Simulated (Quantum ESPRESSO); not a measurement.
## SrCl2 (Fm-3m): how dense a q mesh

Aim: what coarser q meshes make of the phonon bands of SrCl2 (Fm-3m).

Method: DFT LDA, scalar-relativistic, plane waves, GBRV ultrasoft pseudopotentials, in Quantum ESPRESSO 7.5.

## Step 1: Starting point

Symmetry: Fm-3m, No. 225, cubic system. The conventional cell has a = 6.977 Å, b = 6.977 Å, c = 6.977 Å, α = 90.00°, β = 90.00°, γ = 90.00°. Nearest to Sr lie 8 Cl at 3.02 Å. Cl has 4 Sr at 3.02 Å nearest. Farther neighbours and most contacts between anions are not listed.

## Step 2: A probe with smearing

Before anything dear is run, a loose run with smearing shows whether this is a metal and how far the cell is from rest.

File probe.in:

```
&control
   calculation = 'scf'
   prefix = 'x'
   outdir = './tmp'
   pseudo_dir = './pseudo'
   tprnfor = .true.
   tstress = .true.
   verbosity = 'high'
/
&system
   ibrav = 2
   celldm(1) = 13.18405225
   nat = 3
   ntyp = 2
   ecutwfc = 40.0
   ecutrho = 240.0
   occupations = 'smearing'
   smearing = 'gaussian'
   degauss = 0.01
/
&electrons
   conv_thr = 1.0d-07
   mixing_beta = 0.7
   electron_maxstep = 100
/
ATOMIC_SPECIES
 Sr     87.6200  Sr.upf
 Cl     35.4500  Cl.upf
ATOMIC_POSITIONS crystal
 Sr     0.000000000   0.000000000   0.000000000
 Cl     0.750000000   0.750000000   0.750000000
 Cl     0.250000000   0.250000000   0.250000000
K_POINTS automatic
 4 4 4 0 0 0
```

On the command line:

```
$ OMP_NUM_THREADS=1 mpirun -n 4 pw.x -nk 4 -in probe.in > probe.out
```

The log of the run:

```text
[banners, grids, parts of the stress and lines that vanish by symmetry left out]
Program PWSCF v.7.5
     bravais-lattice index     =            2
     lattice parameter (alat)  =      13.1841  a.u.
[...]
kinetic-energy cutoff     =      40.0000  Ry
     charge density cutoff     =     240.0000  Ry
     scf convergence threshold =      1.0E-07
[...]
Exchange-correlation=  SLA  PZ   NOGX NOGC
                           (   1   1   0   0   0   0   0)
[...]
48 Sym. Ops., with inversion, found
[...]
(     0          1          0      )
                  (     0          0          1      )
[...]
(  0.0000000  1.0000000  0.0000000 )
                  (  0.0000000  0.0000000  1.0000000 )
[...]
(     1          0         -1      )
                  (     0          0         -1      )
[...]
(     0          1         -1      )
                  (     0          1          0      )
[...]
( -1.0000000  0.0000000  0.0000000 )
                  (  0.0000000  1.0000000  0.0000000 )
[...]
number of k points=     8  Gaussian smearing, width (Ry)=  0.0100
[...]
End of self-consistent calculation
[...]
the Fermi energy is     4.6432 ev
!    total energy              =    -137.34228348 Ry
[...]
convergence has been achieved in   8 iterations
[...]
atom    1 type  1   force =     0.00000000    0.00000000   -0.00000000
     atom    2 type  2   force =     0.00000000    0.00000000    0.00000000
     atom    3 type  2   force =     0.00000000    0.00000000    0.00000000
[...]
Total force =     0.000000     Total SCF correction =     0.000000
[...]
total   stress  (Ry/bohr**3)                   (kbar)     P=      -28.76
[...]
XML data file, charge density, pseudopotentials, collected wavefunctions

   JOB DONE.
```

Elapsed: 3.2 s, on 4 MPI ranks of Arm Neoverse V2, shared host.

Read from the output:

- volume per atom: 28.30 Å³
- pressure: -2.876 GPa
- gap on the k-mesh: 4.879 eV

A gap of 4.9 eV opens on this mesh, so the crystal is taken as an insulator; the start stands at -2.9 GPa.

## Step 3: Relaxation

The harmonic expansion starts where the forces on the atoms vanish, and stress shifts the frequencies, so cell and atoms are relaxed with tight thresholds.

File relax.in:

```
&control
   calculation = 'vc-relax'
   prefix = 'x'
   outdir = './tmp'
   pseudo_dir = './pseudo'
   tprnfor = .true.
   tstress = .true.
   forc_conv_thr = 2.0d-05
   etot_conv_thr = 1.0d-07
   nstep = 40
/
&system
   ibrav = 2
   celldm(1) = 13.18405225
   nat = 3
   ntyp = 2
   ecutwfc = 40.0
   ecutrho = 240.0
   occupations = 'fixed'
   nbnd = 14
/
&electrons
   conv_thr = 1.0d-11
   mixing_beta = 0.7
   electron_maxstep = 100
/
&ions
/
&cell
   press_conv_thr = 0.2
/
ATOMIC_SPECIES
 Sr     87.6200  Sr.upf
 Cl     35.4500  Cl.upf
ATOMIC_POSITIONS crystal
 Sr     0.000000000   0.000000000   0.000000000
 Cl     0.750000000   0.750000000   0.750000000
 Cl     0.250000000   0.250000000   0.250000000
K_POINTS automatic
 6 6 6 0 0 0
```

On the command line:

```
$ OMP_NUM_THREADS=1 mpirun -n 4 pw.x -nk 4 -in relax.in > relax.out
```

The log of the run:

```text
[banners, grids, parts of the stress and lines that vanish by symmetry left out]
[banner, memory and clock lines left out]
Program PWSCF v.7.5

[...]
kinetic-energy cutoff     =      40.0000  Ry
     charge density cutoff     =     240.0000  Ry
     scf convergence threshold =      1.0E-11
[...]
energy convergence thresh.=      1.0E-07
     force convergence thresh. =      2.0E-05
     press convergence thresh. =      2.0E-01
     Exchange-correlation=  SLA  PZ   NOGX NOGC
                           (   1   1   0   0   0   0   0)
[...]
48 Sym. Ops., with inversion, found
[...]
number of k points=    16
[...]
End of self-consistent calculation
[...]
highest occupied, lowest unoccupied level (ev):     2.9142    7.7928
!    total energy              =    -137.34229137 Ry
[...]
convergence has been achieved in  11 iterations
[...]
atom    1 type  1   force =     0.00000000    0.00000000   -0.00000000
     atom    2 type  2   force =     0.00000000   -0.00000000    0.00000000
     atom    3 type  2   force =     0.00000000    0.00000000   -0.00000000
     Total force =     0.000000     Total SCF correction =     0.000000
[...]
total   stress  (Ry/bohr**3)                   (kbar)     P=      -28.74
[...]
number of bfgs steps    =   0
[...]
CELL_PARAMETERS (alat= 13.18405225)
[...]
ATOMIC_POSITIONS (crystal)
Sr              -0.0000000000       -0.0000000000        0.0000000000
Cl               0.7500000000        0.7500000000        0.7500000000
Cl               0.2500000000        0.2500000000        0.2500000000
[...]
New effective cutoffs (rho, wfc):  242.20   40.39
[...]
End of self-consistent calculation
[...]
highest occupied, lowest unoccupied level (ev):     3.0565    7.9903
!    total energy              =    -137.34378745 Ry
[...]
convergence has been achieved in   6 iterations
[...]
atom    1 type  1   force =     0.00000000    0.00000000    0.00000000
     atom    2 type  2   force =     0.00000000   -0.00000000   -0.00000000
     atom    3 type  2   force =     0.00000000   -0.00000000    0.00000000
     Total force =     0.000000     Total SCF correction =     0.000000
[...]
total   stress  (Ry/bohr**3)                   (kbar)     P=      -24.07
[...]
number of bfgs steps    =   1
[...]
WARNING: bfgs curvature condition failed, Theta= 0.964
[...]
CELL_PARAMETERS (alat= 13.18405225)
[...]
ATOMIC_POSITIONS (crystal)
Sr              -0.0000000000        0.0000000000        0.0000000000
[...]
New effective cutoffs (rho, wfc):  245.81   40.99
[...]
End of self-consistent calculation
[...]
highest occupied, lowest unoccupied level (ev):     3.2760    8.2939
!    total energy              =    -137.34547981 Ry
[...]
convergence has been achieved in   8 iterations
[...]
atom    1 type  1   force =     0.00000000    0.00000000    0.00000000
     atom    2 type  2   force =    -0.00000000   -0.00000000   -0.00000000
     atom    3 type  2   force =     0.00000000   -0.00000000    0.00000000
     Total force =     0.000000     Total SCF correction =     0.000000
[...]
total   stress  (Ry/bohr**3)                   (kbar)     P=      -16.37
[...]
number of bfgs steps    =   2
[...]
CELL_PARAMETERS (alat= 13.18405225)
[...]
ATOMIC_POSITIONS (crystal)
[...]
New effective cutoffs (rho, wfc):  252.64   42.13
[...]
End of self-consistent calculation
[...]
highest occupied, lowest unoccupied level (ev):     3.6983    8.7984
!    total energy              =    -137.34672989 Ry
[...]
convergence has been achieved in   7 iterations
[...]
atom    1 type  1   force =     0.00000000    0.00000000    0.00000000
     atom    2 type  2   force =     0.00000000    0.00000000    0.00000000
     atom    3 type  2   force =    -0.00000000    0.00000000   -0.00000000
     Total force =     0.000000     Total SCF correction =     0.000000
[...]
total   stress  (Ry/bohr**3)                   (kbar)     P=        0.23
[...]
number of bfgs steps    =   4
[...]
CELL_PARAMETERS (alat= 13.18405225)
[...]
ATOMIC_POSITIONS (crystal)
[...]
New effective cutoffs (rho, wfc):  252.55   42.12
[...]
End of self-consistent calculation
[...]
highest occupied, lowest unoccupied level (ev):     3.6927    8.7934
!    total energy              =    -137.34673011 Ry
[...]
convergence has been achieved in   5 iterations
[...]
atom    1 type  1   force =    -0.00000000   -0.00000000    0.00000000
     atom    2 type  2   force =    -0.00000000    0.00000000   -0.00000000
     atom    3 type  2   force =    -0.00000000   -0.00000000    0.00000000
     Total force =     0.000000     Total SCF correction =     0.000000
[...]
total   stress  (Ry/bohr**3)                   (kbar)     P=       -0.00
[...]
number of bfgs steps    =   5
[...]
small trust_radius: resetting bfgs history
[...]
CELL_PARAMETERS (alat= 13.18405225)
[...]
ATOMIC_POSITIONS (crystal)
[...]
New effective cutoffs (rho, wfc):  252.55   42.12
[...]
End of self-consistent calculation
[...]
highest occupied, lowest unoccupied level (ev):     3.6928    8.7934
!    total energy              =    -137.34673011 Ry
[...]
convergence has been achieved in   2 iterations
[...]
atom    1 type  1   force =     0.00000000    0.00000000    0.00000000
     atom    2 type  2   force =     0.00000000   -0.00000000   -0.00000000
     atom    3 type  2   force =     0.00000000    0.00000000    0.00000000
     Total force =     0.000000     Total SCF correction =     0.000000
[...]
total   stress  (Ry/bohr**3)                   (kbar)     P=       -0.00
[...]
bfgs converged in   7 scf cycles and   6 bfgs steps
[...]
End of BFGS Geometry Optimization
     Final enthalpy           =    -137.3467301055 Ry
     File ./tmp/x.bfgs deleted, as requested
[...]
CELL_PARAMETERS (alat= 13.18405225)
[...]
ATOMIC_POSITIONS (crystal)
[...]
Cl               0.7500000000        0.7500000000        0.7500000000
Cl               0.2500000000        0.2500000000        0.2500000000
[...]
Final scf calculation at the relaxed structure.
[...]
kinetic-energy cutoff     =      40.0000  Ry
     charge density cutoff     =     240.0000  Ry
     scf convergence threshold =      1.0E-13
[...]
press convergence thresh. =      2.0E-01
     Exchange-correlation=  SLA  PZ   NOGX NOGC
                           (   1   1   0   0   0   0   0)
[...]
48 Sym. Ops., with inversion, found
[...]
number of k points=    16
[...]
End of self-consistent calculation
[...]
highest occupied, lowest unoccupied level (ev):     3.6928    8.7934
!    total energy              =    -137.34669094 Ry
[...]
convergence has been achieved in  14 iterations
[...]
atom    1 type  1   force =     0.00000000    0.00000000    0.00000000
     atom    2 type  2   force =    -0.00000000    0.00000000   -0.00000000
     atom    3 type  2   force =    -0.00000000   -0.00000000    0.00000000
     Total force =     0.000000     Total SCF correction =     0.000000
[...]
total   stress  (Ry/bohr**3)                   (kbar)     P=       -0.05
[...]
XML data file, charge density, pseudopotentials, collected wavefunctions
```

Run time: 24 s. Hardware: 4 MPI ranks.

Step by step:

```
step  energy less that of the first step (eV)  largest force (eV/Å)  pressure (GPa)  volume (Å³)
   1                                   0.0000                0.0000           -2.87        84.90
   2                                  -0.0204                0.0000           -2.41        83.66
   3                                  -0.0434                0.0000           -1.64        81.82
   4                                  -0.0599                0.0000           -0.30        79.12
   5                                  -0.0604                0.0000            0.02        78.53
   6                                  -0.0604                0.0000            0.00        78.57
   7                                  -0.0604                0.0000            0.00        78.57
   8                                  -0.0599                0.0000           -0.01        78.57
```

```
conventional cell, symmetrised  before  after  change
                         a (Å)   6.977  6.799  -2.5 %
                         b (Å)   6.977  6.799  -2.5 %
                         c (Å)   6.977  6.799  -2.5 %
              volume (Å³/atom)   28.30  26.19  -7.5 %
```

The relaxed structure:

```
Sr Cl
1.0
    -3.39947    0.00000    3.39947
     0.00000    3.39947    3.39947
    -3.39947    3.39947    0.00000
Sr Cl
1 2
Direct
  0.00000 0.00000 0.00000
  0.75000 0.75000 0.75000
  0.25000 0.25000 0.25000
```

The last row of the table of steps is pw.x's closing run on a basis chosen anew for the final cell, so its energy can jump.

This step gave:

| Item | Value |
| --- | --- |
| volume per atom | 26.19 Å³ |
| pressure | -0.005 GPa |
| gap on the k-mesh | 5.101 eV |

The volume changes by -7.5 % from the cell with which this run began.

## Step 4: Ground state

The response is built on this ground state, so it is converged far tighter than an energy would need. With a gap, occupations are fixed, which also allows the response to an electric field.

File scf.in:

```
&control
   calculation = 'scf'
   prefix = 'x'
   outdir = './tmp'
   pseudo_dir = './pseudo'
   tprnfor = .true.
   tstress = .true.
/
&system
   ibrav = 2
   celldm(1) = 12.84814723
   nat = 3
   ntyp = 2
   ecutwfc = 40.0
   ecutrho = 240.0
   occupations = 'fixed'
   nbnd = 14
/
&electrons
   conv_thr = 1.0d-12
   mixing_beta = 0.7
   electron_maxstep = 100
/
ATOMIC_SPECIES
 Sr     87.6200  Sr.upf
 Cl     35.4500  Cl.upf
ATOMIC_POSITIONS crystal
 Sr     0.000000000   0.000000000   0.000000000
 Cl     0.750000000   0.750000000   0.750000000
 Cl     0.250000000   0.250000000   0.250000000
K_POINTS automatic
 6 6 6 0 0 0
```

On the command line:

```
$ OMP_NUM_THREADS=1 mpirun -n 4 pw.x -nk 4 -in scf.in > scf.out
```

The log of the run:

```text
[banners, grids, parts of the stress and lines that vanish by symmetry left out]
[banner, memory and clock lines left out]
Program PWSCF v.7.5

[...]
kinetic-energy cutoff     =      40.0000  Ry
     charge density cutoff     =     240.0000  Ry
     scf convergence threshold =      1.0E-12
[...]
Exchange-correlation=  SLA  PZ   NOGX NOGC
                           (   1   1   0   0   0   0   0)
[...]
48 Sym. Ops., with inversion, found
[...]
number of k points=    16
[...]
End of self-consistent calculation
[...]
highest occupied, lowest unoccupied level (ev):     3.6928    8.7934
!    total energy              =    -137.34669094 Ry
[...]
convergence has been achieved in  13 iterations
[...]
atom    1 type  1   force =     0.00000000    0.00000000    0.00000000
     atom    2 type  2   force =     0.00000000    0.00000000    0.00000000
     atom    3 type  2   force =     0.00000000    0.00000000   -0.00000000
     Total force =     0.000000     Total SCF correction =     0.000000
[...]
total   stress  (Ry/bohr**3)                   (kbar)     P=       -0.05
[...]
XML data file, charge density, pseudopotentials, collected wavefunctions
```

Wall time 5.3 s (4 MPI ranks); 21 s of CPU time.

The cell stands at -0.005 GPa, close enough for phonons.

(Part 1 of 4 ends here.)

[Host names and launcher messages were left out of these logs when they were recorded.]

[Logs are printed without paths, hosts, clocks, repeated set-up lines and the standing remarks that a program may print on its own settings, such as how far it seeks lower states.]

[Hosts, paths, dates, database ids (printed as entryN), source tags and the programs' standing remarks are cut or masked in the printed files.]
